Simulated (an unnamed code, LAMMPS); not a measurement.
# Squeezing and shearing glassy 71P2O5-6Al2O3-18BaO-6Fe2O3 (mol %) (100 atoms)

Aim: relax glassy 71P2O5-6Al2O3-18BaO-6Fe2O3 (mol %) (100 atoms), then change its volume and shape to read moduli from the stress.

Main program and level: unnamed code; Kohn-Sham DFT, PBEsol, PAW (set soft_2), plane waves.

### Step 1. The structure

The cell holds 100 atoms: 24 P, 2 Al, 3 Ba, 2 Fe and 69 O. Its edges and angles: a = 11.202 Å, b = 11.202 Å, c = 11.202 Å, α = 90.0°, β = 90.0°, γ = 90.0°. 100 atoms (24 P, 2 Al, 3 Ba, 2 Fe, 69 O) placed at random at 2.81 g/cm³, melted at 4000 K for 10 ps at fixed volume with the Morse and Coulomb pair potential with partial charges (Pedone, Malavasi, Menziani, Cormack and Segre, J. Phys. Chem. B 110, 11780 (2006)). Quenched from 4000 K to 300 K at 10 K/ps and fixed volume, held 10 ps at zero pressure, then minimised at fixed cell.

What the set-up can't give: The quench rate of 10 K/ps is many orders above laboratory rates, so the cell is likely richer in defects and strain than a real sample. The starting topology of bonds comes from the classical model, and needn't be the one that DFT or experiment would give. Without a Hubbard term or exact exchange, open shells on Fe are likely too delocalised. Sampling is at Γ alone. No spin–orbit coupling is included, so levels derived from the heavy atoms are approximate.

### Step 2. Single point at the start

The forces at the start show how far the geometry lies from a minimum of this functional.

Input file input.yaml:

```yaml
crystal:
  lattice:
    - [11.20166, 0.0, 0.0]
    - [0.0, 11.20166, 0.0]
    - [0.0, 0.0, 11.20166]
  atoms:
    - { symbol: P, position: [0.1138, 0.52271, 0.06268] }
    - { symbol: P, position: [0.5857, 0.45423, 0.05724] }
    - { symbol: P, position: [0.404, 0.2453, 0.01804] }
    - { symbol: P, position: [0.57892, 0.08022, 0.87954] }
    - { symbol: P, position: [0.84285, 0.5766, 0.3754] }
    - { symbol: P, position: [0.2708, 0.90884, 0.87982] }
    - { symbol: P, position: [0.94002, 0.73738, 0.0877] }
    - { symbol: P, position: [0.71847, 0.04207, 0.11295] }
    - { symbol: P, position: [0.36016, 0.18694, 0.50296] }
    - { symbol: P, position: [0.56099, 0.9525, 0.31972] }
    - { symbol: P, position: [0.89016, 0.837, 0.83698] }
    - { symbol: P, position: [0.97076, 0.05102, 0.69968] }
    - { symbol: P, position: [0.62319, 0.71589, 0.44132] }
    - { symbol: P, position: [0.04286, 0.26146, 0.12876] }
    - { symbol: P, position: [0.75238, 0.2231, 0.7179] }
    - { symbol: P, position: [0.1261, 0.453, 0.79815] }
    - { symbol: P, position: [0.31922, 0.93843, 0.60629] }
    - { symbol: P, position: [0.09534, 0.87492, 0.26816] }
    - { symbol: P, position: [0.77794, 0.46015, 0.85827] }
    - { symbol: P, position: [0.40463, 0.54868, 0.45698] }
    - { symbol: P, position: [0.15291, 0.65086, 0.41231] }
    - { symbol: P, position: [0.6167, 0.29238, 0.48888] }
    - { symbol: P, position: [0.39154, 0.46212, 0.72014] }
    - { symbol: P, position: [0.91692, 0.99853, 0.43826] }
    - { symbol: Al, position: [0.76913, 0.31573, 0.23736] }
    - { symbol: Al, position: [0.28292, 0.0951, 0.23702] }
    - { symbol: Ba, position: [0.38885, 0.7413, 0.1467] }
    - { symbol: Ba, position: [0.56132, 0.75841, 0.77436] }
    - { symbol: Ba, position: [0.05593, 0.32337, 0.43566] }
    - { symbol: Fe, position: [0.93987, 0.62724, 0.63745], spin: -5.0 }
    - { symbol: Fe, position: [0.15549, 0.18048, 0.8762], spin: -5.0 }
    - { symbol: O, position: [0.8426, 0.46064, 0.30798] }
    - { symbol: O, position: [0.3932, 0.50696, 0.58826] }
    - { symbol: O, position: [0.43584, 0.95418, 0.26647] }
    - { symbol: O, position: [0.29013, 0.27712, 0.95428] }
    - { symbol: O, position: [0.57106, 0.04262, 0.41622] }
    - { symbol: O, position: [0.13622, 0.2021, 0.20785] }
    - { symbol: O, position: [0.50914, 0.63665, 0.44401] }
    - { symbol: O, position: [0.52393, 0.00215, 0.78993] }
    - { symbol: O, position: [0.48605, 0.16458, 0.93886] }
    - { symbol: O, position: [0.09475, 0.32321, 0.80339] }
    - { symbol: O, position: [0.03892, 0.51461, 0.71786] }
    - { symbol: O, position: [0.67324, 0.15623, 0.80862] }
    - { symbol: O, position: [0.77368, 0.34508, 0.77643] }
    - { symbol: O, position: [0.37341, 0.17366, 0.12847] }
    - { symbol: O, position: [0.28925, 0.62568, 0.43689] }
    - { symbol: O, position: [0.66858, 0.40597, 0.15106] }
    - { symbol: O, position: [0.64329, 0.9782, 0.20981] }
    - { symbol: O, position: [0.02176, 0.82139, 0.16363] }
    - { symbol: O, position: [0.09026, 0.67168, 0.52943] }
    - { symbol: O, position: [0.64663, 0.03558, 0.99167] }
    - { symbol: O, position: [0.86928, 0.14932, 0.7069] }
    - { symbol: O, position: [0.17048, 0.8244, 0.90517] }
    - { symbol: O, position: [0.71927, 0.63942, 0.37866] }
    - { symbol: O, position: [0.35771, 0.07143, 0.58195] }
    - { symbol: O, position: [0.0436, 0.19706, 0.00982] }
    - { symbol: O, position: [0.48444, 0.35686, 0.03974] }
    - { symbol: O, position: [0.71389, 0.17296, 0.14359] }
    - { symbol: O, position: [0.26903, 0.27318, 0.55167] }
    - { symbol: O, position: [0.94335, 0.9615, 0.79961] }
    - { symbol: O, position: [0.9225, 0.27065, 0.18769] }
    - { symbol: O, position: [0.91734, 0.1312, 0.4198] }
    - { symbol: O, position: [0.01731, 0.6202, 0.08202] }
    - { symbol: O, position: [0.80355, 0.93429, 0.41669] }
    - { symbol: O, position: [0.18985, 0.96045, 0.22462] }
    - { symbol: O, position: [0.75943, 0.86223, 0.84211] }
    - { symbol: O, position: [0.15263, 0.76324, 0.32876] }
    - { symbol: O, position: [0.44881, 0.55585, 0.79616] }
    - { symbol: O, position: [0.92928, 0.78418, 0.95726] }
    - { symbol: O, position: [0.48654, 0.24424, 0.49908] }
    - { symbol: O, position: [0.41197, 0.84906, 0.57082] }
    - { symbol: O, position: [0.01254, 0.94104, 0.35566] }
    - { symbol: O, position: [0.93081, 0.67216, 0.34004] }
    - { symbol: O, position: [0.6917, 0.236, 0.59677] }
    - { symbol: O, position: [0.87294, 0.54507, 0.50569] }
    - { symbol: O, position: [0.66488, 0.45363, 0.94018] }
    - { symbol: O, position: [0.31809, 0.14754, 0.37964] }
    - { symbol: O, position: [0.83991, 0.99179, 0.0983] }
    [... 16 atom lines left out ...]
    - { symbol: O, position: [0.45042, 0.34386, 0.73941] }
    - { symbol: O, position: [0.53629, 0.574, 0.08227] }
    - { symbol: O, position: [0.40755, 0.45186, 0.36713] }
    - { symbol: O, position: [0.68265, 0.27854, 0.37276] }
    - { symbol: O, position: [0.88435, 0.44709, 0.93714] }
    - { symbol: O, position: [0.09109, 0.10046, 0.72398] }
magnetization:
  spin_polarized: true
kpoints:
  mp_grid: { grid: [1, 1, 1] }
hamiltonian:
  xc: pbesol
scf:
  occupations: { method: fermi_dirac, width: 0.025 }
  lower_state_search: "off"
output:
  forces: true
```

On the command line:

```
> dft run input.yaml --threads 8 --pin off --max-ram 15872MiB --backend cpu --events-out ev --progress --plain --runs-dir out
```

Numbers of over 12 decimals in the logs are rounded to 6 here.

Output:

```text
[...]
Pseudopotentials: kind: paw
Pseudopotential: P, paw, valence charge 5, recommended cutoff 420 eV (normal), P.paw
Pseudopotential: Al, paw, valence charge 3, recommended cutoff 420 eV (normal), Al.paw
Pseudopotential: Ba, paw, valence charge 10, recommended cutoff 420 eV (normal), Ba.paw
Pseudopotential: Fe, paw, valence charge 16, recommended cutoff 420 eV (normal), Fe.paw
Pseudopotential: O, paw, valence charge 6, recommended cutoff 420 eV (normal), O.paw
[... 3 lines on functional and potentials left out ...]
Crystal: 100 atoms, lattice volume = 1405.553 Å³
Basis set: ecut = 420 eV, 27609 PW (Γ), exchange–correlation on 150×150×150 points (8 copies of the dense FFT grid, shifted against one another)
Bands: 406, of which v1, the nominal top of the filled ones, is band 301 counted from 1 (300 counted from 0)
Symmetry: 1 space group operations
Space group: P1 (ITA 1), of the structure as read, at distance tolerance 1.1e-4 Å
Magnetic group: BNS 1.1 (UNI 1), of the structure as read, at distance tolerance 1.1e-4 Å
k-points: 1
[... 16 lines on functional and potentials left out ...]
Initial density: superposition of atomic densities (chi_scale 0.1, normalization cell, long waves kept (reshape's long-wave potential 0.58 eV rms))
Starting moments: Σ|m| = 10 μB on 2 of 100 sites
Initial wavefunctions: pseudopotential atomic-orbital guess
[...]
SCF iter   1: F=—  HF=-84127.768350 eV  |F-HF|=—  |Δ(HF+E_count)|=         —  Δρ=1.61e-1 (↑1.61e-1 ↓5.59e-2)  dr2=8.49e2  dr2_m=6.48e1  M=-0.016 μB ∫|m|=0.807 μB  β_m=0.30  ethr=3.10e-3  ⟨swp⟩=12.0  Hψ=5468  notcnv=0  defer=106
preconditioner: auto → Resta (q_TF=auto, 2.369 Å⁻¹)  ε∞=3.5  [insulator: Δε(μ)=0.099 eV  Ē_g=15.114 eV  σ=0.025 eV  W_gap=0.76  n_scr=304 (ndim 8)  ℏωp=23.9 eV  f_vac=0.089  D(μ)=21.25/eV (n_scr^D=92)  ε∞_Penn≈3.5]
spin=Collinear: Resta preconditioning applied to the charge; magnetization (m = ρ↑ − ρ↓) channel mixes plain (no charge-response kernel on spin).
SCF iter   2: F=—  HF=-84111.093804 eV  |F-HF|=—  |Δ(HF+E_count)|=    1.67e1  Δρ=1.58e-1 (↑6.55e-2 ↓1.58e-1)  dr2=1.03e3  dr2_m=3.37e1  M=-0.069 μB ∫|m|=0.591 μB  β_m=0.30  ethr=3.10e-3  ⟨swp⟩=4.0  Hψ=2182  notcnv=0  defer=190
preconditioner: auto → Kerker (q_TF=auto, 2.369 Å⁻¹)  [metal: Δε(μ)=0.012 eV  Ē_g=13.864 eV  σ=0.025 eV  W_gap=0.12  n_scr=304 (ndim 8)  ℏωp=22.5 eV  f_vac=0.098  D(μ)=49.10/eV (n_scr^D=388)]
spin=Collinear: Kerker preconditioning applied to the charge; magnetization (m = ρ↑ − ρ↓) channel mixes plain (no charge-response kernel on spin).
SCF iter   3: F=—  HF=-84045.875088 eV  |F-HF|=—  |Δ(HF+E_count)|=    6.52e1  Δρ=3.95e-2 (↑3.95e-2 ↓3.57e-2)  dr2=1.08e2  dr2_m=2.02e0  M=-7.138 μB ∫|m|=7.319 μB  β_m=0.30  ethr=3.10e-3  ⟨swp⟩=4.0  Hψ=1910  notcnv=0  defer=178
SCF iter   4: F=—  HF=-84043.356691 eV  |F-HF|=—  |Δ(HF+E_count)|=    2.52e0  Δρ=7.13e-2 (↑7.13e-2 ↓6.59e-2)  dr2=3.35e2  dr2_m=7.72e0  M=-1.969 μB ∫|m|=2.727 μB  β_m=0.30  ethr=3.10e-3  ⟨swp⟩=4.0  Hψ=1570  notcnv=0  defer=190
[...]
SCF iter   9: F=—  HF=-84024.525256 eV  |F-HF|=—  |Δ(HF+E_count)|=   1.93e-1  Δρ=5.46e-3 (↑5.46e-3 ↓5.43e-3)  dr2=3.71e0  dr2_m=5.62e-2  M=-9.992 μB ∫|m|=10.053 μB  β_m=0.30  ethr=1.51e-3  ⟨swp⟩=4.0  Hψ=1136  notcnv=0  defer=195
Mixer restart at iter 9: flushing history
spin-set hold released at iteration 9 (site moments contracting): the magnetisation degrees of freedom join the quasi-Newton model from the next iteration; the mixer history was flushed
SCF iter  10: F=—  HF=-84025.226730 eV  |F-HF|=—  |Δ(HF+E_count)|=   7.01e-1  Δρ=4.06e-3 (↑3.71e-3 ↓4.06e-3)  dr2=2.92e0  dr2_m=2.16e-2  M=-9.999 μB ∫|m|=10.064 μB  β_m=0.65  ethr=6.16e-4  ⟨swp⟩=3.0  Hψ=1087  notcnv=0  defer=196
SCF iter  11: F=—  HF=-84026.489884 eV  |F-HF|=—  |Δ(HF+E_count)|=    1.26e0  Δρ=3.47e-2 (↑3.47e-2 ↓8.95e-3)  dr2=3.00e1  dr2_m=3.20e0  M=-8.805 μB ∫|m|=8.913 μB  β_m=0.41  ethr=4.84e-4  ⟨swp⟩=4.5  Hψ=1273  notcnv=0  defer=196  recentre
[...]
SCF iter  15: F=—  HF=-84025.289466 eV  |F-HF|=—  |Δ(HF+E_count)|=   2.12e-1  Δρ=1.24e-3 (↑1.24e-3 ↓1.01e-3)  dr2=2.16e-1  dr2_m=4.30e-3  M=-9.988 μB ∫|m|=10.101 μB  β_m=0.63  ethr=1.89e-4  ⟨swp⟩=6.5  Hψ=1075  notcnv=0  defer=196
preconditioner: auto → Resta (q_TF=auto, 2.369 Å⁻¹)  ε∞=3.3  [insulator: Δε(μ)=0.237 eV  Ē_g=15.866 eV  σ=0.025 eV  W_gap=0.98  n_scr=304 (ndim 8)  ℏωp=23.9 eV  f_vac=0.172  D(μ)=1.10/eV (n_scr^D=0)  ε∞_Penn≈3.3]
spin=Collinear: Resta preconditioning applied to the charge; magnetization (m = ρ↑ − ρ↓) channel mixes plain (no charge-response kernel on spin).
SCF iter  16: F=—  HF=-84025.252044 eV  |F-HF|=—  |Δ(HF+E_count)|=   3.74e-2  Δρ=2.96e-3 (↑2.96e-3 ↓8.16e-4)  dr2=1.97e-1  dr2_m=2.48e-2  M=-9.899 μB ∫|m|=10.013 μB  β_m=0.81  ethr=3.60e-5  ⟨swp⟩=5.5  Hψ=1081  notcnv=0  defer=196
SCF iter  17: F=—  HF=-84025.260562 eV  |F-HF|=—  |Δ(HF+E_count)|=   8.52e-3  Δρ=4.11e-3 (↑4.11e-3 ↓8.18e-4)  dr2=3.96e-1  dr2_m=5.22e-2  M=-9.939 μB ∫|m|=10.047 μB  β_m=0.63  ethr=3.28e-5  ⟨swp⟩=4.0  Hψ=1082  notcnv=0  defer=196
[...]
SCF iter  30: F=—  HF=-84025.245813 eV  |F-HF|=—  |Δ(HF+E_count)|=   5.05e-9  Δρ=3.15e-6 (↑3.15e-6 ↓6.08e-7)  dr2=2.04e-7  dr2_m=3.08e-8  M=-9.998 μB ∫|m|=10.108 μB  β_m=0.38  ethr=5.60e-10  ⟨swp⟩=2.0  Hψ=783  notcnv=0  defer=195
SCF iter  31: F=-84025.245813 eV  HF=-84025.245813 eV  |F-HF|=5.53e-10  |Δ(HF+E_count)|=   7.52e-9  Δρ=6.92e-7 (↑6.92e-7 ↓3.19e-7)  dr2=1.31e-8  dr2_m=1.49e-9  M=-9.998 μB ∫|m|=10.108 μB  ethr=1.66e-11  ⟨swp⟩=4.5  Hψ=2036  notcnv=0
SCF 1 converged in 31 iterations: F = -84025.245813 eV  dr2 = 1.31e-8
[...]
SCF converged after 31 iterations
Magnetization: -9.9979 μB (296.0010 up, 305.9990 down)
Absolute magnetization: 10.1091 μB (∫|ρ↑−ρ↓|, with the PAW one-centre terms)
Spin contamination: 0.0115 ħ² per cell (⟨S²⟩ above its minimum at these occupations)
Per-site moments (μB) at R_I (Å): [(-0.000113078, 0.613510), (-0.000307889, 0.609733), (-0.00380057, 0.620691), (-4.7568152671393054e-5, 0.605094), (-0.00159672, [...]
Free energy (F): -84025.245813 eV
Harris-Foulkes:  -84025.245813 eV  (|F-HF|=5.53e-10)
Internal energy: -84025.231440 eV  (E = F + TS)
E sigma→0 (E₀):  -84025.238626 eV
Entropy (-TS):   -0.014374 eV (-0.144 meV/atom)
Fermi energy:    4.378116 eV
--- Per-component energies (eV) ---
[...]
Σ components = -84025.245813   (vs F -84025.245813, Δ=0.00e0)
--- Forces (eV/Å), atoms counted from 1 ---
  atom   1  P      2.28538924     0.50219248     0.32825732
  atom   2  P      1.68219537     0.29366643     0.85050763
  atom   3  P     -1.43684619    -0.23001606    -0.29525751
  atom   4  P     -1.32502768    -1.10050758     0.27223800
[...]
atom 100  O     -0.49226612     0.54405192    -0.31072373
  max |Σ_I F_I| component: 1.14e-5 eV/Å
```

Run time: 42 s. Hardware: 8 threads of Arm Neoverse V1, shared host; peak memory 3.2 GiB; 5.4 min of CPU time.

Reading the cycles: dr2 is the Hartree energy of the density residual (eV), the measure of convergence; HF is the Harris–Foulkes estimate of the energy, which meets the free energy F at convergence.

The r.m.s. force at the start is 1.3 eV/Å.

[end of part 1 of 4]

[Logs are printed without paths, hosts, clocks, repeated set-up lines and the standing remarks that a program may print on its own settings, such as how far it seeks lower states.]

[Hosts, paths, dates, database ids (printed as entryN), source tags and the programs' standing remarks are cut or masked in the printed files.]
